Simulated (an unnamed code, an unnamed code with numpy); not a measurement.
## GaP: gap shift against temperature, fitted and tested on a withheld row

System: GaP, 1 Ga and 1 P in the cell, space group F-43m. Cell as run: a = 3.854, b = 3.854, c = 3.854 Å, angles 60.0, 60.0, 60.0°, 2 atoms. From the study “GaP: the band gap under zero-point and thermal motion”.

Method: DFT LDA, scalar-relativistic, plane waves, PAW (unnamed code). Settings shared by all rows: cutoff 420 eV. Spin–orbit coupling is left out, which can shift and split bands of the heavier elements. The cell is held at the given size, where this functional leaves a pressure of -2.7 GPa; gaps, masses and elastic constants belong to that cell.

Zone-centre optical modes alone, quadratic order.

Results; the value marked ? is withheld:

```
temperature (K)  gap shift (meV)
              0            -28.2
            100            -28.6
            200            -33.2
            300            -41.2
            400            -50.6
            600                ?
            800            -92.6
```

Fit the rows given and predict the gap shift at temperature = 600 K.

**Law.** Each mode shifts a level in proportion to n + 1/2, with n its Bose–Einstein occupation. With one effective oscillator the shift is a straight line in n = 1/(exp(Θ/T) − 1); trying Θ in steps of 10 K on the rows given, the residuals are least at Θ = 500 K. In symbols, ΔE = c0 + c1 n, with gap shift in meV.

**Fit.** Least squares on 6 rows: the means are 0.31372 for n and -45.7333 for the value; the sums about the means are Sxx = 0.959401 and Sxy = -53.6379. So c1 = Sxy/Sxx = -55.908 and c0 = -45.7333 − c1 × 0.31372 = -28.194.

```
temperature (K)          n  computed     fit  computed − fit
              0          0     -28.2  -28.19           -0.01
            100  0.0067837     -28.6  -28.57           -0.03
            200   0.089425     -33.2  -33.19           -0.01
            300    0.23286     -41.2  -41.21            0.01
            400    0.40155     -50.6  -50.64            0.04
            800     1.1517     -92.6  -92.58           -0.02
```

With one oscillator the zero-point shift would be half of c1, -28 meV; the intercept gives -28.2 meV.

**Prediction.** At temperature = 600 K, n = 0.76865, so the law predicts -71.17 meV. The computed value is -71.1 meV, within one unit of its last digit of the prediction. The row lies between fitted rows, so this is an interpolation. The miss is of the size of the rounding of the printed values.

Measured cost of this study's runs, whether or not they are used above (unnamed code, LDA, GaP, 2 atoms, cutoff 420 eV), all on 4 threads of Arm Neoverse V2, shared host:

| run | k-mesh | dense mesh | runs | wall time |
| --- | --- | --- | --- | --- |
| SCF | 6×6×6 | – | 1 | 0.4 s |
| SCF | 8×8×8 | – | 1 | 0.64 s |
| SCF, dense-mesh levels and bands, from a saved state | 8×8×8 | 16×16×16 | 1 | 2.2 s |
| SCF and states at listed k-points, from a saved state | 8×8×8 | – | 4 | 0.67 to 2.6 s each |
| DFPT phonons | 8×8×8 | – | 1 | 12 s |
| SCF and states at listed k-points | 8×8×8 | – | 2 | 1.8 s each |

Each time is that of one step. Some steps read the files of earlier runs, which need not all be listed here.

[Launcher and loader lines and one remark on files are left out of these logs.]

[Logs are printed without paths, hosts, clocks, repeated set-up lines and the standing remarks that a program may print on its own settings, such as how far it seeks lower states.]

[Hosts, paths, dates, database ids (printed as entryN), source tags and the programs' standing remarks are cut or masked in the printed files.]
